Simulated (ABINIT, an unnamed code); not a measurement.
An input for ABINIT 10.8.3.22 (patched build) (RbCl (Pm-3m)):

```
acell 3*1.0 Angstrom
rprim 
  3.935970510000 0.000000000000 0.000000000000
  0.000000000000 3.935970510000 0.000000000000
  0.000000000000 0.000000000000 3.935970510000
ntypat 2
znucl 37 17
natom 2
typat 1 2
xred 
  0.000000000000 0.000000000000 0.000000000000
  0.500000000000 0.500000000000 0.500000000000
pp_dirpath "pseudos"
pseudos "Rb.upf, Cl.upf"
ecut 24
ngkpt 2 2 2
nshiftk 1
shiftk 0 0 0
kptopt 1
chksymbreak 0
istwfk *1
occopt 1
irdwfk 1
optdriver 3
nband 107
ecuteps 6.5
inclvkb 2
awtr 1
symchi 1
indata_prefix "in"
outdata_prefix "out"
tmpdata_prefix "tmp"
```

```sh
abinit run.abi > log
```

Estimate wall time and host memory on 1 MPI rank of Arm Neoverse N1, shared host.

It took 19 s; on shared hardware allow 9.4 s to 38 s. Peak host memory was 0.18 GiB.

[Paths, hosts, dates, memory and timing lines, banners, echoed tables and standing remarks are left out of the program output.]

[Logs are printed without paths, hosts, clocks, repeated set-up lines and the standing remarks that a program may print on its own settings, such as how far it seeks lower states.]

[Runs of the session that timed out or met a known fault of the program may be left out.]

[Hosts, paths, dates, database ids (printed as entryN), source tags and the programs' standing remarks are cut or masked in the printed files.]

[G0W0 gaps are taken among the corrected bands and points alone; a level outside them can change the order at an edge.]

[Where the unnamed code stands beside ABINIT at settings called matched, ABINIT's density can come from a denser mesh and the files from another edition; pairs whose starting gaps differed by over 0.03 eV were left out, so agreement reads better than it is.]
